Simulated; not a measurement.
# Charge state −1 of Cu_Al in AlN (P6_3mc)

Aim: the structure, spin and electronic states of Cu_Al in AlN (P6_3mc) with charge −1. The model is a cell of 72 host atoms with 1 Al taken out and 1 Cu put in.

Program: an electronic-structure code. Level of theory: plane-wave PAW DFT, r2SCAN; relaxation and single points of a defect supercell at fixed charge in a uniform background. Results are calculated unless marked as measured.

### 1. Set-up

The cell holds 72 atoms: 35 Al, 36 N and 1 Cu. Its edges and angles: a = 9.320 Å, b = 9.320 Å, c = 9.956 Å, α = 90.0°, β = 90.0°, γ = 120.0°. It derives from AlN (space group P6_3mc). Nearest the centre at fractional (0.444, 0.556, 0.500): Cu34 at 0.00 Å, N11 at 1.89 Å, N43 at 1.89 Å, N35 at 1.89 Å, N40 at 1.90 Å, Al9 at 3.07 Å, Al13 at 3.07 Å, Al41 at 3.07 Å. The cell carries charge −1.

Coordinates:

```xyz
72
Lattice="9.3196 0.0000 0.0000 -4.6598 8.0710 0.0000 0.0000 0.0000 9.9565" Properties=species:S:1:pos:R:3 pbc="T T T"
Al    1.5533    0.8968    2.4852
Al    0.0000    1.7936    4.9743
N     1.5533    0.8968    4.3848
N     0.0000    1.7936    1.8957
Al    1.5533    0.8968    7.4634
Al    0.0000    1.7936    9.9525
N     1.5533    0.8968    9.3631
N     0.0000    1.7936    6.8739
Al    0.0000    3.5871    2.4852
Al   -1.5533    4.4839    4.9743
N     0.0000    3.5871    4.3848
N    -1.5533    4.4839    1.8957
Al    0.0000    3.5871    7.4634
Al   -1.5533    4.4839    9.9525
N     0.0000    3.5871    9.3631
N    -1.5533    4.4839    6.8739
Al   -1.5533    6.2774    2.4852
Al   -3.1065    7.1742    4.9743
N    -1.5533    6.2774    4.3848
N    -3.1065    7.1742    1.8957
Al   -1.5533    6.2774    7.4634
Al   -3.1065    7.1742    9.9525
N    -1.5533    6.2774    9.3631
N    -3.1065    7.1742    6.8739
Al    4.6598    0.8968    2.4852
Al    3.1065    1.7936    4.9743
N     4.6598    0.8968    4.3848
N     3.1065    1.7936    1.8957
Al    4.6598    0.8968    7.4634
Al    3.1065    1.7936    9.9525
N     4.6598    0.8968    9.3631
N     3.1065    1.7936    6.8739
Al    3.1065    3.5871    2.4852
Cu    1.5533    4.4839    4.9743
N     3.1065    3.5871    4.3848
N     1.5533    4.4839    1.8957
Al    3.1065    3.5871    7.4634
Al    1.5533    4.4839    9.9525
N     3.1065    3.5871    9.3631
N     1.5533    4.4839    6.8739
Al    1.5533    6.2774    2.4852
Al    0.0000    7.1742    4.9743
N     1.5533    6.2774    4.3848
N     0.0000    7.1742    1.8957
Al    1.5533    6.2774    7.4634
Al    0.0000    7.1742    9.9525
N     1.5533    6.2774    9.3631
N     0.0000    7.1742    6.8739
Al    7.7663    0.8968    2.4852
Al    6.2130    1.7936    4.9743
N     7.7663    0.8968    4.3848
N     6.2130    1.7936    1.8957
Al    7.7663    0.8968    7.4634
Al    6.2130    1.7936    9.9525
N     7.7663    0.8968    9.3631
N     6.2130    1.7936    6.8739
Al    6.2130    3.5871    2.4852
Al    4.6598    4.4839    4.9743
N     6.2130    3.5871    4.3848
N     4.6598    4.4839    1.8957
Al    6.2130    3.5871    7.4634
Al    4.6598    4.4839    9.9525
N     6.2130    3.5871    9.3631
N     4.6598    4.4839    6.8739
Al    4.6598    6.2774    2.4852
Al    3.1065    7.1742    4.9743
N     4.6598    6.2774    4.3848
N     3.1065    7.1742    1.8957
Al    4.6598    6.2774    7.4634
Al    3.1065    7.1742    9.9525
N     4.6598    6.2774    9.3631
N     3.1065    7.1742    6.8739
```

Known beforehand: the electronic dielectric constant, (4.49, 4.49, 4.72), and the static one, (8.15, 8.15, 9.65), computed on the host (DFPT, PBEsol, on the r2SCAN cell), and a cell off the functional's own equilibrium shifts the ionic part.

The cell's shortest repeat is 9.3 Å.

Spin is on, and the cell's moment is fixed at 1 μB.

### 2. Geometry, r2SCAN

Each atom starts 0.05 Å or so off its site in a random direction: a symmetric start keeps its symmetry, and would miss off-centre moves and Jahn–Teller distortions. Forces are taken at one point at (¼, ¼, ¼). The cell holds 1 electron more than the neutral one, with a uniform background that keeps it neutral on the whole. The electron count is odd, so at least one spin is unpaired; this run locks the moment at 1 μB.

The input, qm1_M1.relax/input.yaml:

```yaml
crystal:
  lattice:
    - [9.31956554, 9.0e-08, 0.0]
    - [-4.65978284, 8.07098046, 0.0]
    - [0.0, 0.0, 9.95647772]
  atoms:
    - { symbol: Al, position: [0.22222222, 0.11111111, 0.24960167] }
    - { symbol: Al, position: [0.11111111, 0.22222222, 0.49960167] }
    - { symbol: "N", position: [0.22222222, 0.11111111, 0.44039833] }
    - { symbol: "N", position: [0.11111111, 0.22222222, 0.19039833] }
    - { symbol: Al, position: [0.22222222, 0.11111111, 0.74960167] }
    - { symbol: Al, position: [0.11111111, 0.22222222, 0.99960167] }
    - { symbol: "N", position: [0.22222222, 0.11111111, 0.94039833] }
    - { symbol: "N", position: [0.11111111, 0.22222222, 0.69039833] }
    - { symbol: Al, position: [0.22222222, 0.44444444, 0.24960167] }
    - { symbol: Al, position: [0.11111111, 0.55555556, 0.49960167] }
    - { symbol: "N", position: [0.22222222, 0.44444444, 0.44039833] }
    - { symbol: "N", position: [0.11111111, 0.55555556, 0.19039833] }
    - { symbol: Al, position: [0.22222222, 0.44444444, 0.74960167] }
    - { symbol: Al, position: [0.11111111, 0.55555556, 0.99960167] }
    - { symbol: "N", position: [0.22222222, 0.44444444, 0.94039833] }
    - { symbol: "N", position: [0.11111111, 0.55555556, 0.69039833] }
    - { symbol: Al, position: [0.22222222, 0.77777778, 0.24960167] }
    - { symbol: Al, position: [0.11111111, 0.88888889, 0.49960167] }
    - { symbol: "N", position: [0.22222222, 0.77777778, 0.44039833] }
    - { symbol: "N", position: [0.11111111, 0.88888889, 0.19039833] }
    - { symbol: Al, position: [0.22222222, 0.77777778, 0.74960167] }
    - { symbol: Al, position: [0.11111111, 0.88888889, 0.99960167] }
    - { symbol: "N", position: [0.22222222, 0.77777778, 0.94039833] }
    - { symbol: "N", position: [0.11111111, 0.88888889, 0.69039833] }
    - { symbol: Al, position: [0.55555556, 0.11111111, 0.24960167] }
    - { symbol: Al, position: [0.44444444, 0.22222222, 0.49960167] }
    - { symbol: "N", position: [0.55555556, 0.11111111, 0.44039833] }
    - { symbol: "N", position: [0.44444444, 0.22222222, 0.19039833] }
    - { symbol: Al, position: [0.55555556, 0.11111111, 0.74960167] }
    - { symbol: Al, position: [0.44444444, 0.22222222, 0.99960167] }
    - { symbol: "N", position: [0.55555556, 0.11111111, 0.94039833] }
    - { symbol: "N", position: [0.44444444, 0.22222222, 0.69039833] }
    - { symbol: Al, position: [0.55555556, 0.44444444, 0.24960167] }
    - { symbol: Cu, position: [0.44444444, 0.55555556, 0.49960167], spin: 1.0 }
    - { symbol: "N", position: [0.55555556, 0.44444444, 0.44039833] }
    - { symbol: "N", position: [0.44444444, 0.55555556, 0.19039833] }
    - { symbol: Al, position: [0.55555556, 0.44444444, 0.74960167] }
    - { symbol: Al, position: [0.44444444, 0.55555556, 0.99960167] }
    - { symbol: "N", position: [0.55555556, 0.44444444, 0.94039833] }
    - { symbol: "N", position: [0.44444444, 0.55555556, 0.69039833] }
    - { symbol: Al, position: [0.55555556, 0.77777778, 0.24960167] }
    - { symbol: Al, position: [0.44444444, 0.88888889, 0.49960167] }
    - { symbol: "N", position: [0.55555556, 0.77777778, 0.44039833] }
    - { symbol: "N", position: [0.44444444, 0.88888889, 0.19039833] }
    - { symbol: Al, position: [0.55555556, 0.77777778, 0.74960167] }
    - { symbol: Al, position: [0.44444444, 0.88888889, 0.99960167] }
    - { symbol: "N", position: [0.55555556, 0.77777778, 0.94039833] }
    - { symbol: "N", position: [0.44444444, 0.88888889, 0.69039833] }
    - { symbol: Al, position: [0.88888889, 0.11111111, 0.24960167] }
    - { symbol: Al, position: [0.77777778, 0.22222222, 0.49960167] }
    - { symbol: "N", position: [0.88888889, 0.11111111, 0.44039833] }
    - { symbol: "N", position: [0.77777778, 0.22222222, 0.19039833] }
    - { symbol: Al, position: [0.88888889, 0.11111111, 0.74960167] }
    - { symbol: Al, position: [0.77777778, 0.22222222, 0.99960167] }
    - { symbol: "N", position: [0.88888889, 0.11111111, 0.94039833] }
    - { symbol: "N", position: [0.77777778, 0.22222222, 0.69039833] }
    - { symbol: Al, position: [0.88888889, 0.44444444, 0.24960167] }
    - { symbol: Al, position: [0.77777778, 0.55555556, 0.49960167] }
    - { symbol: "N", position: [0.88888889, 0.44444444, 0.44039833] }
    - { symbol: "N", position: [0.77777778, 0.55555556, 0.19039833] }
    - { symbol: Al, position: [0.88888889, 0.44444444, 0.74960167] }
    - { symbol: Al, position: [0.77777778, 0.55555556, 0.99960167] }
    - { symbol: "N", position: [0.88888889, 0.44444444, 0.94039833] }
    - { symbol: "N", position: [0.77777778, 0.55555556, 0.69039833] }
    - { symbol: Al, position: [0.88888889, 0.77777778, 0.24960167] }
    - { symbol: Al, position: [0.77777778, 0.88888889, 0.49960167] }
    - { symbol: "N", position: [0.88888889, 0.77777778, 0.44039833] }
    - { symbol: "N", position: [0.77777778, 0.88888889, 0.19039833] }
    - { symbol: Al, position: [0.88888889, 0.77777778, 0.74960167] }
    - { symbol: Al, position: [0.77777778, 0.88888889, 0.99960167] }
    - { symbol: "N", position: [0.88888889, 0.77777778, 0.94039833] }
    - { symbol: "N", position: [0.77777778, 0.88888889, 0.69039833] }
  host:
    repeats: [3, 3, 2]
    atoms:
      - { symbol: Al, position: [0.66666667, 0.33333333, 0.49920333] }
      - { symbol: Al, position: [0.33333333, 0.66666667, 0.99920333] }
      - { symbol: "N", position: [0.66666667, 0.33333333, 0.88079667] }
      - { symbol: "N", position: [0.33333333, 0.66666667, 0.38079667] }
total_charge: -1
basis:
  ecutwfc: 500
  xc_grid: 2
hamiltonian:
  xc: r2scan
  pseudopotentials: { kind: paw, paw: { folder: soft_1 } }
kpoints:
  mp_grid: { grid: [1, 1, 1], shift: [0.25, 0.25, 0.25] }
magnetization:
  spin_polarized: true
  initial_magnetization: 1
  spin_locking: { lock_magnetization: hard }
scf:
  occupations: { method: fixed }
  max_iter: 60
output:
  forces: true
  charged_corrections:
    epsilon: [4.49, 4.49, 4.72]
    static_epsilon: [8.15, 8.15, 9.65]
    defect_position: [0.444444, 0.555556, 0.499602]
relax:
  f_tol: 0.02
  max_steps: 80
  random_displacement: { amplitude: 0.05, seed: 9279 }
checkpoint:
  write: "../qm1_M1.relax.run"
  compress: false
  write_wavefunctions: true
  write_every: 100000
```

Command:

```
dft run input.yaml --threads 4 --pin off --max-ram 15073MiB --backend cpu --events-out ev --progress --plain --runs-dir out
```

Numbers of over 12 decimals in the logs are rounded to 6 here.

What it wrote:

```text
[... repeated set-up lines and file paths are left out, and long positions are rounded to six places ...]
Warning: This run holds its total moment fixed (magnetization.spin_locking.lock_magnetization: hard) and mixes its density by anderson or broyden (scf.mixing.algorithm, typed or taken by auto). [...]
Engine: dft, x86_64-unknown-linux-gnu
Pseudopotentials: kind: paw
Pseudopotential: Al, paw, valence charge 3, recommended cutoff 500 eV (meta_gga), soft_1/Al.paw
Pseudopotential: N, paw, valence charge 5, recommended cutoff 500 eV (meta_gga), soft_1/N.paw
Pseudopotential: Cu, paw, valence charge 19, recommended cutoff 500 eV (meta_gga), soft_1/Cu.paw
Functional definition: r2SCAN
  parameter k0 = 0.174
  parameter k1 = 0.065
  parameter a1 = 4.9479
  exchange = r2scan_x(k0 = k0, k1 = k1, a1 = a1)
  correlation = r2scan_c
Crystal: 72 atoms, lattice volume = 748.907 Å³
Basis set: ecut = 500 eV, 18913 PW (Γ), exchange–correlation on 144×144×150 points (8 copies of the dense FFT grid, shifted against one another)
Bands: 225, of which v1, the nominal top of the filled ones, is band 153 counted from 1 (152 counted from 0)
Symmetry: 1 space group operations
k-points: 1
Non-local potential: Al, projectors of the file, l = 0: 2, l = 1: 2, l = 2: 1
Non-local potential: N, projectors of the file, l = 0: 2, l = 1: 2, l = 2: 1
Non-local potential: Cu, projectors of the file, l = 0: 3, l = 1: 2, l = 2: 3, l = 3: 1
PAW form: soft (Blöchl's): semilocal exchange-correlation on the pseudo side does not see the compensation charge
PAW frozen core: Al, regenerated for the run's functional (the file was generated under x = pbe(κ = 0.804, μ = 0.219515), c = pbe(β = 0.066725))
PAW frozen core: N, regenerated for the run's functional (the file was generated under x = pbe(κ = 0.804, μ = 0.219515), c = pbe(β = 0.066725))
PAW frozen core: Cu, regenerated for the run's functional (the file was generated under x = pbe(κ = 0.804, μ = 0.219515), c = pbe(β = 0.066725))
PAW one-centre angular grid: Al, 302 points (default); XC on 160 Gauss nodes
PAW one-centre angular grid: N, 302 points (default); XC on 160 Gauss nodes
PAW one-centre angular grid: Cu, 590 points (default); XC on 160 Gauss nodes
Initial density: superposition of atomic densities (chi_scale 0.1, normalization cell, long waves kept (reshape's long-wave potential 0.28 eV rms))
Starting moments: Σ|m| = 1 μB on 1 of 72 sites
Initial wavefunctions: pseudopotential atomic-orbital guess
Functional: x = r2scan, c = r2scan; τ floored in thin density (d = 2e-4 eV/Å³)
SCF iter   1: F=—  HF=-39533.410559 eV  |F-HF|=—  |Δ(HF+E_count)|=         —  Δρ=6.67e-2 (↑6.52e-2 ↓6.67e-2)  dr2=1.58e2  dr2_τ=4.67e0  dr2_m=6.22e-1  M=1.000 μB ∫|m|=1.048 μB  β_m=1.20  ethr=3.10e-3  ⟨swp⟩=5.5  Hψ=1469  notcnv=0  defer=134
preconditioner: auto → Resta (q_TF=auto, 2.349 Å⁻¹)  ε∞=3.4  [insulator: Δε(μ)=0.219 eV  Ē_g=15.045 eV  n_scr=162 (ndim 8)  ℏωp=23.4 eV  f_vac=0.000  ε∞_Penn≈3.4]
spin=Collinear: Resta preconditioning applied to the charge; magnetization (m = ρ↑ − ρ↓) channel mixes plain (no charge-response kernel on spin).
SCF iter   2: F=—  HF=-39502.780672 eV  |F-HF|=—  |Δ(HF+E_count)|=    3.06e1  Δρ=3.45e-2 (↑3.43e-2 ↓3.45e-2)  dr2=4.37e1  dr2_τ=3.43e-1  dr2_m=7.53e-2  M=1.000 μB ∫|m|=1.159 μB  β_m=1.20  ethr=3.10e-3  ⟨swp⟩=3.0  Hψ=785  notcnv=0  defer=139  κ⁻¹=1.0e0(r=1)
SCF iter   3: F=—  HF=-39499.374131 eV  |F-HF|=—  |Δ(HF+E_count)|=    3.41e0  Δρ=1.80e-2 (↑1.80e-2 ↓1.80e-2)  dr2=6.01e0  dr2_τ=6.11e-2  dr2_m=1.03e-1  M=1.000 μB ∫|m|=1.160 μB  β_m=1.20  ethr=3.10e-3  ⟨swp⟩=2.5  Hψ=774  notcnv=0  defer=136  κ⁻¹=8.4e-2(r=2)
SCF iter   4: F=—  HF=-39500.050834 eV  |F-HF|=—  |Δ(HF+E_count)|=   6.77e-1  Δρ=1.26e-2 (↑1.21e-2 ↓1.26e-2)  dr2=2.27e0  dr2_τ=3.23e-2  dr2_m=2.52e-2  M=1.000 μB ∫|m|=1.158 μB  β_m=1.20  ethr=1.97e-3  ⟨swp⟩=2.0  Hψ=322  notcnv=0  defer=140  κ⁻¹=1.1e-2(r=3)
SCF iter   5: F=—  HF=-39500.304741 eV  |F-HF|=—  |Δ(HF+E_count)|=   2.54e-1  Δρ=4.23e-3 (↑4.23e-3 ↓3.71e-3)  dr2=2.36e-1  dr2_τ=3.56e-3  dr2_m=8.03e-3  M=1.000 μB ∫|m|=1.137 μB  β_m=1.20  ethr=7.43e-4  ⟨swp⟩=2.0  Hψ=633  notcnv=0  defer=138  κ⁻¹=4.3e-3(r=4)
SCF iter   6: F=—  HF=-39500.352193 eV  |F-HF|=—  |Δ(HF+E_count)|=   4.75e-2  Δρ=1.12e-3 (↑1.07e-3 ↓1.12e-3)  dr2=1.97e-2  dr2_τ=3.36e-4  dr2_m=5.81e-5  M=1.000 μB ∫|m|=1.127 μB  β_m=1.20  ethr=7.73e-5  ⟨swp⟩=3.0  Hψ=627  notcnv=0  defer=141  κ⁻¹=1.7e-4(r=5)
SCF iter   7: F=—  HF=-39500.350542 eV  |F-HF|=—  |Δ(HF+E_count)|=   1.65e-3  Δρ=5.75e-4 (↑5.36e-4 ↓5.75e-4)  dr2=4.88e-3  dr2_τ=7.59e-5  dr2_m=6.86e-5  M=1.000 μB ∫|m|=1.130 μB  β_m=1.20  ethr=6.44e-6  ⟨swp⟩=2.0  Hψ=627  notcnv=0  defer=141  κ⁻¹=2.0e-5(r=6)
SCF iter   8: F=—  HF=-39500.351275 eV  |F-HF|=—  |Δ(HF+E_count)|=   7.33e-4  Δρ=3.80e-4 (↑2.60e-4 ↓3.80e-4)  dr2=1.88e-3  dr2_τ=8.10e-6  dr2_m=3.47e-5  M=1.000 μB ∫|m|=1.131 μB  β_m=1.20  ethr=1.60e-6  ⟨swp⟩=2.0  Hψ=723  notcnv=0  defer=141  κ⁻¹=4.7e-6(r=7)
SCF iter   9: F=—  HF=-39500.351735 eV  |F-HF|=—  |Δ(HF+E_count)|=   4.60e-4  Δρ=2.73e-4 (↑1.57e-4 ↓2.73e-4)  dr2=9.06e-4  dr2_τ=4.33e-6  dr2_m=2.99e-5  M=1.000 μB ∫|m|=1.130 μB  β_m=1.20  ethr=6.17e-7  ⟨swp⟩=2.5  Hψ=476  notcnv=0  defer=141  κ⁻¹=1.4e-6(r=8)
[...]
relax step   7: F+E_penalty+E_count = -39502.76429721 eV  Δ(F+E_penalty+E_count) = -3.635e-7 eV  max|allowed force component| = 1.244e-2 eV/Å  Δτ_max = 0.0000 Å  (4 SCF iters, accepted)
NSCF: frozen V_eff on 1 k-points
the band table was solved once a step of the walk had ended and its energy, with any forces and stress, was formed, with the checks that follow a solve (2355 applications of the Hamiltonian). They found nothing against the state; [...]
iter 1 solved again at ethr=1.06e-11 eV; its pass at ethr=3.10e-3 eV (dr2=3.23e-8 eV) is discarded
SCF iter   1: F=—  HF=-39502.764297 eV  |F-HF|=—  |Δ(HF+E_count)|=         —  Δρ=2.28e-6 (↑1.58e-6 ↓2.28e-6)  dr2=3.23e-8  dr2_τ=2.45e-10  dr2_m=1.18e-9  M=1.000 μB ∫|m|=1.131 μB  β_m=1.20  ethr=1.06e-11  ⟨swp⟩=1.0  Hψ=1250  notcnv=0
SCF iter   2: F=-39502.764297 eV  HF=-39502.764297 eV  |F-HF|=5.27e-8  |Δ(HF+E_count)|=   2.99e-8  Δρ=2.01e-6 (↑1.41e-6 ↓2.01e-6)  dr2=2.42e-8  dr2_τ=1.66e-10  dr2_m=7.13e-10  M=1.000 μB ∫|m|=1.131 μB  ethr=1.06e-11  ⟨swp⟩=3.0  Hψ=918  notcnv=0
SCF 8 converged in 2 iterations: F = -39502.764297 eV  dr2 = 2.42e-8
NSCF: frozen V_eff on 1 k-points
the band table was solved once a step of the walk had ended and its energy, with any forces and stress, was formed, with the checks that follow a solve (1630 applications of the Hamiltonian). They found nothing against the state; [...]
SCF converged after 2 iterations
Stability not checked: this state was not tested for a lower state beside it, because the mixer in use, unlike msr1, does not test its closes by its own steps (another_mixer; see scf.mixing.algorithm and scf.lower_state_search)
Magnetization: 1.0000 μB (153.0000 up, 152.0000 down)
Absolute magnetization: 1.1299 μB (∫|ρ↑−ρ↓|, with the PAW one-centre terms)
Spin contamination: 0.0029 ħ² per cell (⟨S²⟩ above its minimum at these occupations)
Per-site moments (μB) at R_I (Å): [(4.388976845508981e-6, 0.777721), (-0.00014155, 0.755445), (-0.000284807, 0.777032), [... 69 left out ...]
Free energy (F): -39502.764297 eV
Harris-Foulkes:  -39502.764297 eV  (|F-HF|=5.27e-8)
Internal energy: -39502.764297 eV  (E = F + TS)
E sigma→0 (E₀):  -39502.764297 eV
Fermi energy:    8.343877 (↑ 8.065166, ↓ 8.343877) eV
--- Per-component energies (eV) ---
  E_band       = -102.273918
  E_kinetic    = 5924.708375
  E_local      = -15142.512654  (includes V_loc(G=0)·N_el)
  E_nonlocal   = 2458.447701
  E_hartree    = 6199.155702
  E_xc         = -3502.766565
  E_vxc        = -4315.580494  (∫ρ·V_xc dr)
  E_paw        = -23131.065938  (= ΣΔE_a)
  E_vpaw       = -1657.022178  (= ΣTr[D̂ρ^β])
  E_aug_tail   = 0.000866  (compensation charges beyond the density's cutoff)
  E_vtau       = 231.370953  (kinetic-family band-sum trace: ∫τ·v_τ [+ j·A + Jᵃ·Aᵃ] dr)
  E_ewald      = -12305.262560
  E_core_change = -3.469223  (= ΣΔE_core)
  E_smearing   = -0.000000  (= −TS)
  E_closure    = -0.000000  (closes the sum)
  E_deformation_potential = -17.260200  (in the stress; not in F)
  Σ components = -39502.764297   (vs F -39502.764297, Δ=0.00e0)
--- Forces (eV/Å), atoms counted from 1 ---
  atom   1  Al    -0.00082875     0.00193622    -0.00417649
  atom   2  Al     0.00055819     0.00590831     0.00239277
  [... 6 atoms left out ...]
  atom   9  Al    -0.00215543     0.00010289     0.00626304
  [... 1 atom left out ...]
  atom  11  N     -0.01054688    -0.00282642    -0.00583856
  [... 1 atom left out ...]
  atom  13  Al     0.00804374     0.00445069     0.00005378
  [... 20 atoms left out ...]
  atom  34  Cu     0.00009337    -0.00568123    -0.00322959
  atom  35  N     -0.00036212     0.00126240     0.01155514
  [... 1 atom left out ...]
  atom  37  Al    -0.00670015     0.00484236     0.00757622
  [... 2 atoms left out ...]
  atom  40  N      0.01245778    -0.00283268    -0.00065157
  atom  41  Al    -0.00184760    -0.00025369     0.00833080
  [... 1 atom left out ...]
  atom  43  N     -0.00380583     0.00626567    -0.00224736
  [... 1 atom left out ...]
  atom  45  Al     0.00138746    -0.00656763     0.00348670
  [... 27 atoms left out ...]
  max |Σ_I F_I| component: 9.43e-3 eV/Å
--- Charged-cell corrections in eV (Makov–Payne, q = -1.000 e, ε = [8.150, 8.150, 9.650]) ---
  F (periodic)     = -39502.764297  (uncorrected; the corrections below are reported, never added to it)
  E_corr1          = +0.262777  (monopole, q²α_M/2ε̄L, of the cell on which ε is isotropic)
  F Makov-Payne    = -39502.501520  (F + E_corr1; no measured alignment; for a localised charge, not one spread in a band: unchecked)
  no potential alignment in this run, which stands beside a crystal: run the host's input off dft write-host-input, and read the two finished runs by dft place-levels (neither reads a slab, a wire or a sheet, whose cell leaves a vacuum)
--- Band table (eV) ---
  k-point 0 ↑: bands = ["-108.1716", "-64.8386", "-63.5556", "-63.5165", [... 217 left out ...] "17.8769", "17.9089", "17.9863", "18.0724"]
  k-point 0 ↓: bands = ["-107.1326", "-63.1357", "-62.8995", "-62.8880", [... 217 left out ...] "17.9250", "17.9439", "18.0055", "18.1127"]
--- Relaxed structure (7 steps of the walk, 7 accepted, 0 SCFs on fresh bases) ---
  F+E_penalty+E_count = -39502.76429721 eV   max|allowed force component| = 1.244e-2 eV/Å
  atoms:
    - { symbol: Al, position: [0.223077, 0.112279, 0.249500] }
    - { symbol: Al, position: [0.112119, 0.224015, 0.498854] }
    [... 6 atoms left out ...]
    - { symbol: Al, position: [0.222440, 0.444989, 0.251408] }
    [... 1 atom left out ...]
    - { symbol: N, position: [0.207506, 0.437510, 0.437460] }
    [... 1 atom left out ...]
    - { symbol: Al, position: [0.222379, 0.445159, 0.748194] }
    [... 20 atoms left out ...]
    - { symbol: Cu, position: [0.444774, 0.557035, 0.501522] }
    - { symbol: N, position: [0.563433, 0.438092, 0.437106] }
    [... 1 atom left out ...]
    - { symbol: Al, position: [0.556246, 0.445276, 0.748017] }
    [... 2 atoms left out ...]
    - { symbol: N, position: [0.445019, 0.556478, 0.699054] }
    - { symbol: Al, position: [0.556594, 0.779137, 0.251348] }
    [... 1 atom left out ...]
    - { symbol: N, position: [0.564131, 0.794162, 0.437408] }
    [... 1 atom left out ...]
    - { symbol: Al, position: [0.556347, 0.779113, 0.748194] }
    [... 27 atoms left out ...]
```

Wall time 3 min (4 threads of Intel Xeon Platinum 8375C at 2.90GHz (Ice Lake), shared host); peak memory 2.8 GiB.

(Part 1 of 2 ends here.)

[Logs are printed without paths, hosts, clocks, repeated set-up lines and the standing remarks that a program may print on its own settings, such as how far it seeks lower states.]

[Hosts, paths, dates, database ids (printed as entryN), source tags and the programs' standing remarks are cut or masked in the printed files.]

[A defect's name tells the site on which it was built; relaxed atoms can leave that site.]

[For some hosts the program warned that the k-mesh of the response run may be too coarse for force constants and the static dielectric constant; such warnings are not shown here.]
